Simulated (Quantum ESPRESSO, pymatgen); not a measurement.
## Ba2CaMoO6: a ladder of relaxations against experiment

The experiment: a structure determination of Ba2CaMoO6 (doi:10.1016/j.jssc.2011.11.007, 2012; from the Crystallography Open Database) gives coordinates of symmetry Fm-3m and, in the standard setting, a = 8.3801 Å; the temperature isn't stated. No second independent entry passed a screen for date, conditions and known doubts. An edge of 8.37823 Å at 300 K is reported in arxiv:2011.00103. The calculations give a static lattice, without the thermal and zero-point expansion that the measured cell holds, so a cell somewhat smaller than measured can be the better one. How near does each level of theory come, and at what cost?

Main program and level: Quantum ESPRESSO 7.5; plane-wave DFT, scalar-relativistic, without spin-orbit coupling; levels PBEsol, LDA, vdW-DF-cx, rVV10, rev-vdW-DF2 and PBEsol-D3(BJ), program as each step says.

## Step 1: Set-up

Symmetry: Fm-3m, No. 225, cubic system. The conventional cell has a = 8.380 Å, b = 8.380 Å, c = 8.380 Å, α = 90.00°, β = 90.00°, γ = 90.00°. Ba has 12 O at 2.97 Å nearest. Ca has 6 O at 2.28 Å nearest. Nearest to Mo lie 6 O at 1.91 Å. Nearest to O lie 1 Mo at 1.91 Å and 1 Ca at 2.28 Å and 4 Ba at 2.97 Å. Farther neighbours and most contacts between anions are not listed.

## Step 2: PBEsol, the base run (Quantum ESPRESSO, GBRV 1.5 ultrasoft)

PBEsol is the base level; it sets the cell against which the other runs are read. The cutoff is 544 eV.

The input, pw.in:

```
&control
  calculation = 'vc-relax'
  pseudo_dir = './'
  outdir = './tmp'
  disk_io = 'none'
  tstress = .true.
  tprnfor = .true.
  forc_conv_thr = 3.89e-04
  etot_conv_thr = 1.0e-4
  nstep = 60
/
&system
  ibrav = 0
  nat = 10
  ntyp = 4
  ecutwfc = 40
  ecutrho = 240
  occupations = 'smearing'
  smearing = 'fd'
  degauss = 0.00367
/
&electrons
  conv_thr = 5.0e-08
  mixing_beta = 0.4
  electron_maxstep = 120
/
&ions
/
&cell
  press_conv_thr = 0.15
/
ATOMIC_SPECIES
  Ba 137.327 ba_pbesol_v1.uspp.F.UPF
  Ca 40.078 ca_pbesol_v1.uspp.F.UPF
  Mo 95.950 mo_pbesol_v1.uspp.F.UPF
  O 15.999 o_pbesol_v1.2.uspp.F.UPF
CELL_PARAMETERS angstrom
  0.00000000 4.19005650 4.19005650
  4.19005650 0.00000000 4.19005650
  4.19005650 4.19005650 0.00000000
ATOMIC_POSITIONS crystal
  Ba 0.25000000 0.25000000 0.25000000
  Ba 0.75000000 0.75000000 0.75000000
  Ca 0.00000000 0.00000000 0.00000000
  Mo 0.50000000 0.50000000 0.50000000
  O 0.72814000 0.27186000 0.27186000
  O 0.27186000 0.72814000 0.27186000
  O 0.27186000 0.72814000 0.72814000
  O 0.72814000 0.27186000 0.72814000
  O 0.27186000 0.27186000 0.72814000
  O 0.72814000 0.72814000 0.27186000
K_POINTS automatic
  6 6 6 0 0 0
```

Launch:

```bash
OMP_NUM_THREADS=1 mpirun -n 4 pw.x -nk 4 -in pw.in > pw.x.log
```

Log:

```text
Program PWSCF v.7.5 starts

     This program is part of the open-source Quantum ESPRESSO suite
     for quantum simulation of materials; please cite
         "P. Giannozzi et al., J. Phys.:Condens. Matter 21 395502 (2009);
         "P. Giannozzi et al., J. Phys.:Condens. Matter 29 465901 (2017);
         "P. Giannozzi et al., J. Chem. Phys. 152 154105 (2020);
          URL
     in publications or presentations arising from this work. More details at

     Parallel version (MPI & OpenMP), running on       4 processor cores
     Number of MPI processes:                 4
     Threads/MPI process:                     1

     MPI processes distributed on     1 nodes
     12115 MiB available memory on the printing compute node when the environment starts

     Current dimensions of program PWSCF are:
     Max number of different atomic species (ntypx) = 10
     Max number of k-points (npk) =  40000
     Max angular momentum in pseudopotentials (lmaxx) =  4
     Message from routine setup:
     using ibrav=0 with symmetry is DISCOURAGED, use correct ibrav instead

     K-points division:     npool     =       4
     Subspace diagonalization in iterative solution of the eigenvalue problem:
     a serial algorithm will be used

     G-vector sticks info
     --------------------
     sticks:   dense  smooth     PW     G-vecs:    dense   smooth      PW
     Sum        2077    1393    397                62487    34015    5209

     Using Slab Decomposition

     bravais-lattice index     =            0
     lattice parameter (alat)  =      11.1978  a.u.
     unit-cell volume          =     992.8559 (a.u.)^3
     number of atoms/cell      =           10
     number of atomic types    =            4
     number of electrons       =        80.00
     number of Kohn-Sham states=           48
     kinetic-energy cutoff     =      40.0000  Ry
     charge density cutoff     =     240.0000  Ry
     scf convergence threshold =      5.0E-08
     mixing beta               =       0.4000
     number of iterations used =            8  plain     mixing
     energy convergence thresh.=      1.0E-04
     force convergence thresh. =      3.9E-04
     press convergence thresh. =      1.5E-01
     Exchange-correlation= SLA  PW   PSX  PSC
                           (   1   4  10   8   0   0   0)
     nstep                     =           60

     celldm(1)=  11.197827  celldm(2)=   0.000000  celldm(3)=   0.000000
     celldm(4)=   0.000000  celldm(5)=   0.000000  celldm(6)=   0.000000

     crystal axes: (cart. coord. in units of alat)
               a(1) = (   0.000000   0.707107   0.707107 )
               a(2) = (   0.707107   0.000000   0.707107 )
               a(3) = (   0.707107   0.707107   0.000000 )

     reciprocal axes: (cart. coord. in units 2 pi/alat)
               b(1) = ( -0.707107  0.707107  0.707107 )
               b(2) = (  0.707107 -0.707107  0.707107 )
               b(3) = (  0.707107  0.707107 -0.707107 )

     PseudoPot. # 1 for Ba read from file:
     ./ba_pbesol_v1.uspp.F.UPF
     Pseudo is Ultrasoft + core correction, Zval = 10.0
     Generated by new atomic code, or converted to UPF format
     Using radial grid of  907 points,  7 beta functions with:
                l(1) =   0
                l(2) =   0
                l(3) =   1
                l(4) =   1
                l(5) =   2
                l(6) =   2
                l(7) =   3
     Q(r) pseudized with  6 coefficients,  rinner =    1.700   1.700   1.700
                                                       1.700   1.700   1.700
                                                       1.700

     PseudoPot. # 2 for Ca read from file:
     ./ca_pbesol_v1.uspp.F.UPF
     Pseudo is Ultrasoft + core correction, Zval = 10.0
     Generated by new atomic code, or converted to UPF format
     Using radial grid of  845 points,  6 beta functions with:
                l(1) =   0
                l(2) =   0
                l(3) =   1
[...]
Q(r) pseudized with  8 coefficients,  rinner =    1.500   1.500   1.500
                                                       1.500   1.500

     PseudoPot. # 3 for Mo read from file:
     ./mo_pbesol_v1.uspp.F.UPF
     Pseudo is Ultrasoft + core correction, Zval = 14.0
     Generated by new atomic code, or converted to UPF format
     Using radial grid of  889 points,  6 beta functions with:
[...]
Q(r) pseudized with  6 coefficients,  rinner =    1.000   1.000   1.000
                                                       1.000   1.000

     PseudoPot. # 4 for O  read from file:
     ./o_pbesol_v1.2.uspp.F.UPF
     Pseudo is Ultrasoft + core correction, Zval =  6.0
     Generated by new atomic code, or converted to UPF format
     Using radial grid of  737 points,  5 beta functions with:
[...]
Q(r) pseudized with  8 coefficients,  rinner =    0.900   0.900   0.900
                                                       0.900   0.900

     atomic species   valence    mass     pseudopotential
     Ba               10.00   137.32700     Ba( 1.00)
     Ca               10.00    40.07800     Ca( 1.00)
     Mo               14.00    95.95000     Mo( 1.00)
     O                 6.00    15.99900     O ( 1.00)

[...]
Using radial grid of  889 points,  6 beta functions with:
[...]
Q(r) pseudized with  6 coefficients,  rinner =    1.000   1.000   1.000
                                                       1.000   1.000

     PseudoPot. # 4 for O  read from file:
     ./o_pbesol_v1.2.uspp.F.UPF
     Pseudo is Ultrasoft + core correction, Zval =  6.0
     Generated by new atomic code, or converted to UPF format
     Using radial grid of  737 points,  5 beta functions with:
                l(1) =   0
                l(2) =   0
                l(3) =   1
                l(4) =   1
                l(5) =   2
     Q(r) pseudized with  8 coefficients,  rinner =    0.900   0.900   0.900
                                                       0.900   0.900

     atomic species   valence    mass     pseudopotential
     Ba               10.00   137.32700     Ba( 1.00)
     Ca               10.00    40.07800     Ca( 1.00)
     Mo               14.00    95.95000     Mo( 1.00)
     O                 6.00    15.99900     O ( 1.00)

     48 Sym. Ops., with inversion, found

   Cartesian axes

     site n.     atom                  positions (alat units)
         1        Ba     tau(   1) = (   0.3522044   0.3522044   0.3522044  )
         2        Ba     tau(   2) = (   1.0566132   1.0566132   1.0566132  )
         3        Ca     tau(   3) = (  -0.0000000  -0.0000000   0.0000000  )
         4        Mo     tau(   4) = (   0.7044088   0.7044088   0.7044088  )
         5        O      tau(   5) = (   0.3808729   0.7044088   0.7044088  )
         6        O      tau(   6) = (   0.7044088   0.3808729   0.7044088  )
         7        O      tau(   7) = (   1.0279447   0.7044088   0.7044088  )
         8        O      tau(   8) = (   0.7044088   1.0279447   0.7044088  )
         9        O      tau(   9) = (   0.7044088   0.7044088   0.3808729  )
        10        O      tau(  10) = (   0.7044088   0.7044088   1.0279447  )

     number of k points=    16  Fermi-Dirac smearing, width (Ry)=  0.0037
     [... k-point list left out ...]

     Dense  grid:    61719 G-vectors     FFT dimensions: (  60,  60,  60)

     Smooth grid:    33487 G-vectors     FFT dimensions: (  45,  45,  45)

     Estimated max dynamical RAM per process >     181.84 MB

     Estimated total dynamical RAM >     682.17 MB

     Check: negative core charge=   -0.000003

     Initial potential from superposition of free atoms

     starting charge      79.9662, renormalised to      80.0000

[...]
Starting wfcs are   73 randomized atomic wfcs

[...]
per-process dynamical memory:   105.9 Mb

     Self-consistent Calculation

[...]
total energy              =    -549.05366658 Ry
[...]
iteration #  8     ecut=    40.00 Ry     beta= 0.40
     Davidson diagonalization with overlap
     ethr =  8.52E-08,  avg # of iterations =  2.2

[...]
total cpu time spent up to now is      199.5 secs

     total energy              =    -549.05367968 Ry
     estimated scf accuracy    <       0.00000087 Ry

     iteration #  9     ecut=    40.00 Ry     beta= 0.40
     Davidson diagonalization with overlap
     ethr =  1.09E-09,  avg # of iterations =  4.0

[...]
total cpu time spent up to now is      204.2 secs

     total energy              =    -549.05368013 Ry
     estimated scf accuracy    <       0.00000014 Ry

     iteration # 10     ecut=    40.00 Ry     beta= 0.40
     Davidson diagonalization with overlap
     ethr =  1.72E-10,  avg # of iterations =  2.1

     negative rho (up, down):  1.781E-01 0.000E+00

     total cpu time spent up to now is      208.1 secs

     total energy              =    -549.05368011 Ry
     estimated scf accuracy    <       0.00000015 Ry

     iteration # 11     ecut=    40.00 Ry     beta= 0.40
     Davidson diagonalization with overlap
     ethr =  1.72E-10,  avg # of iterations =  3.5

     negative rho (up, down):  1.781E-01 0.000E+00

     total cpu time spent up to now is      211.8 secs

     total energy              =    -549.05368014 Ry
     estimated scf accuracy    <          4.0E-09 Ry

     iteration # 12     ecut=    40.00 Ry     beta= 0.40
     Davidson diagonalization with overlap
     ethr =  4.98E-12,  avg # of iterations =  3.5

     negative rho (up, down):  1.781E-01 0.000E+00

     total cpu time spent up to now is      216.1 secs

     End of self-consistent calculation
     [... eigenvalues left out ...]
     the Fermi energy is    10.3953 ev

!    total energy              =    -549.05368014 Ry
     estimated scf accuracy    <          1.7E-10 Ry
     smearing contrib. (-TS)   =      -0.00000000 Ry
     internal energy E=F+TS    =    -549.05368014 Ry

     The total energy is F=E-TS. E is the sum of the following terms:
     one-electron contribution =    -150.94875559 Ry
     hartree contribution      =     121.34051782 Ry
     xc contribution           =    -129.78874164 Ry
     ewald contribution        =    -389.65670072 Ry

     convergence has been achieved in  12 iterations

     negative rho (up, down):  1.781E-01 0.000E+00

     Forces acting on atoms (cartesian axes, Ry/au):

[...]
atom    6 type  4   force =     0.00000000    0.00006825   -0.00000000
     atom    7 type  4   force =    -0.00006825   -0.00000000    0.00000000
     atom    8 type  4   force =     0.00000000   -0.00006825   -0.00000000
     atom    9 type  4   force =     0.00000000   -0.00000000    0.00006825
     atom   10 type  4   force =     0.00000000   -0.00000000   -0.00006825

     Total force =     0.000167     Total SCF correction =     0.000000

     Computing stress (Cartesian axis) and pressure

     negative rho (up, down):  1.781E-01 0.000E+00
          total   stress  (Ry/bohr**3)                   (kbar)     P=       -0.22
  -0.00000152   0.00000000  -0.00000000           -0.22        0.00       -0.00
   0.00000000  -0.00000152  -0.00000000            0.00       -0.22       -0.00
  -0.00000000   0.00000000  -0.00000152           -0.00        0.00       -0.22

     Message from routine punch:
     Nothing written, as per user request (disk_io='none')

     [... timings left out ...]
=------------------------------------------------------------------------------=
   JOB DONE.
=------------------------------------------------------------------------------=
```

The job ended after 3.7 min (4 MPI ranks of Arm Neoverse N1, shared host; peak memory 0.91 GiB; 15 min of CPU time).

Step by step:

| step | energy less that of the first step (eV) | largest force (eV/Å) | volume (Å³) |
| --- | --- | --- | --- |
| 1 | 0.0000 | 0.3359 | 147.13 |
| 2 | -0.0115 | 0.1159 | 146.64 |
| 3 | -0.0163 | 0.0110 | 145.53 |
| 4 | -0.0163 | 0.0019 | 145.45 |
| 5 | -0.0154 | 0.0018 | 145.45 |

| conventional cell, symmetrised | before | after | change |
| --- | --- | --- | --- |
| a (Å) | 8.380 | 8.348 | -0.4 % |
| b (Å) | 8.380 | 8.348 | -0.4 % |
| c (Å) | 8.380 | 8.348 | -0.4 % |
| volume (Å³/atom) | 14.71 | 14.54 | -1.1 % |

The atoms that moved most (Å, as changes of fractional coordinates times the final cell):

| atom | dx | dy | dz | length |
| --- | --- | --- | --- | --- |
| O7 | 0.013 | 0.000 | 0.000 | 0.013 |
| O8 | 0.000 | 0.013 | 0.000 | 0.013 |
| O10 | 0.000 | 0.000 | 0.013 | 0.013 |
| O5 | -0.013 | 0.000 | 0.000 | 0.013 |
| O9 | 0.000 | 0.000 | -0.013 | 0.013 |
| O6 | 0.000 | -0.013 | 0.000 | 0.013 |

Final coordinates:

```xyz
10
Lattice="0.0000 4.1741 4.1741 4.1741 0.0000 4.1741 4.1741 4.1741 0.0000" Properties=species:S:1:pos:R:3 pbc="T T T"
Ba    2.0870    2.0870    2.0870
Ba    6.2611    6.2611    6.2611
Ca    0.0000    0.0000    0.0000
Mo    4.1741    4.1741    4.1741
O     2.2569    4.1741    4.1741
O     4.1741    2.2569    4.1741
O     6.0912    4.1741    4.1741
O     4.1741    6.0912    4.1741
O     4.1741    4.1741    2.2569
O     4.1741    4.1741    6.0912
```

Quantum ESPRESSO ends a cell relaxation with one calculation on a basis chosen anew, whose energy isn't comparable with those of the walk. The program keeps the symmetry of the start, so no distortion to lower symmetry was tested.

Conventional cell: a = 8.3481 Å (-0.38 %); volume 14.545 Å³ an atom.

PBEsol: volume error -1.1 %.

## Step 3: LDA

LDA binds too strongly as a rule, so it should give a small cell.

pw.in: that of step 2 with these lines changed.

```diff
@@ -32,6 +32,6 @@
 ATOMIC_SPECIES
-  Ba 137.327 ba_pbesol_v1.uspp.F.UPF
-  Ca 40.078 ca_pbesol_v1.uspp.F.UPF
-  Mo 95.950 mo_pbesol_v1.uspp.F.UPF
-  O 15.999 o_pbesol_v1.2.uspp.F.UPF
+  Ba 137.327 ba_lda_v1.uspp.F.UPF
+  Ca 40.078 ca_lda_v1.uspp.F.UPF
+  Mo 95.950 mo_lda_v1.uspp.F.UPF
+  O 15.999 o_lda_v1.2.uspp.F.UPF
 CELL_PARAMETERS angstrom
```

Log:

```text
[banner, memory and clock lines left out]
Program PWSCF v.7.5 starts

          URL

     Message from routine setup:
     using ibrav=0 with symmetry is DISCOURAGED, use correct ibrav instead

     G-vector sticks info

     bravais-lattice index     =            0
     lattice parameter (alat)  =      11.1978  a.u.
     unit-cell volume          =     992.8559 (a.u.)^3
     number of atoms/cell      =           10
[...]
Computing stress (Cartesian axis) and pressure

     negative rho (up, down):  1.813E-01 0.000E+00
          total   stress  (Ry/bohr**3)                   (kbar)     P=       -0.20
[...]
-0.00000000  -0.00000133  -0.00000000           -0.00       -0.20       -0.00
  -0.00000000  -0.00000000  -0.00000133           -0.00       -0.00       -0.20

     Message from routine punch:
     Nothing written, as per user request (disk_io='none')

     [... timings left out ...]
[key lines of the parts left out:]
!    total energy              =    -550.02415305 Ry
the Fermi energy is    10.5432 ev
convergence has been achieved in  12 iterations
```

It took 4.2 min on 4 MPI ranks; peak memory 0.9 GiB; 17 min of CPU time.

Conventional cell: a = 8.2669 Å (-1.35 %); volume 14.124 Å³ an atom.

LDA: volume error -4.0 %, against -1.1 % for PBEsol; the edges move by 0.97 % at most.

## Step 4: vdW-DF-cx

vdW-DF-cx is a nonlocal functional that holds dispersion in the density itself; it runs on the PBE potentials.

pw.in: that of step 3 with these lines changed.

```diff
@@ -20,2 +20,3 @@
   degauss = 0.00367
+  input_dft = 'vdw-df-cx'
 /
@@ -32,6 +33,6 @@
 ATOMIC_SPECIES
-  Ba 137.327 ba_lda_v1.uspp.F.UPF
-  Ca 40.078 ca_lda_v1.uspp.F.UPF
-  Mo 95.950 mo_lda_v1.uspp.F.UPF
-  O 15.999 o_lda_v1.2.uspp.F.UPF
+  Ba 137.327 ba_pbe_v1.uspp.F.UPF
+  Ca 40.078 ca_pbe_v1.uspp.F.UPF
+  Mo 95.950 mo_pbe_v1.uspp.F.UPF
+  O 15.999 o_pbe_v1.2.uspp.F.UPF
 CELL_PARAMETERS angstrom
```

Log:

```text
[banner, memory and clock lines left out]
Program PWSCF v.7.5 starts

          URL

     IMPORTANT: XC functional enforced from input :
     Exchange-correlation= VDW-DF-CX
                           (   1   4  27   0   1   0   0)
     Any further DFT definition will be discarded
     Please, verify this is what you really want

     Message from routine setup:
     using ibrav=0 with symmetry is DISCOURAGED, use correct ibrav instead

[...]
0.00000000  -0.00000000  -0.00000079            0.00       -0.00       -0.12

     Message from routine punch:
     Nothing written, as per user request (disk_io='none')

     [... timings left out ...]
Note: The following floating-point exceptions are signalling: IEEE_UNDERFLOW_FLAG
Note: The following floating-point exceptions are signalling: IEEE_UNDERFLOW_FLAG
Note: The following floating-point exceptions are signalling: IEEE_UNDERFLOW_FLAG
Note: The following floating-point exceptions are signalling: IEEE_UNDERFLOW_FLAG
[key lines of the parts left out:]
!    total energy              =    -549.46337179 Ry
the Fermi energy is    10.3008 ev
convergence has been achieved in  12 iterations
```

Wall time 5.2 min (4 MPI ranks); peak memory 1.2 GiB.

Conventional cell: a = 8.3673 Å (-0.15 %); volume 14.645 Å³ an atom.

vdW-DF-cx: volume error -0.5 %, against -1.1 % for PBEsol; the edges move by 0.23 % at most.

[end of part 1 of 2]

[Logs are printed without paths, hosts, clocks, repeated set-up lines and the standing remarks that a program may print on its own settings, such as how far it seeks lower states.]

[Hosts, paths, dates, database ids (printed as entryN), source tags and the programs' standing remarks are cut or masked in the printed files.]

[Quantum ESPRESSO's closing line is left out.]
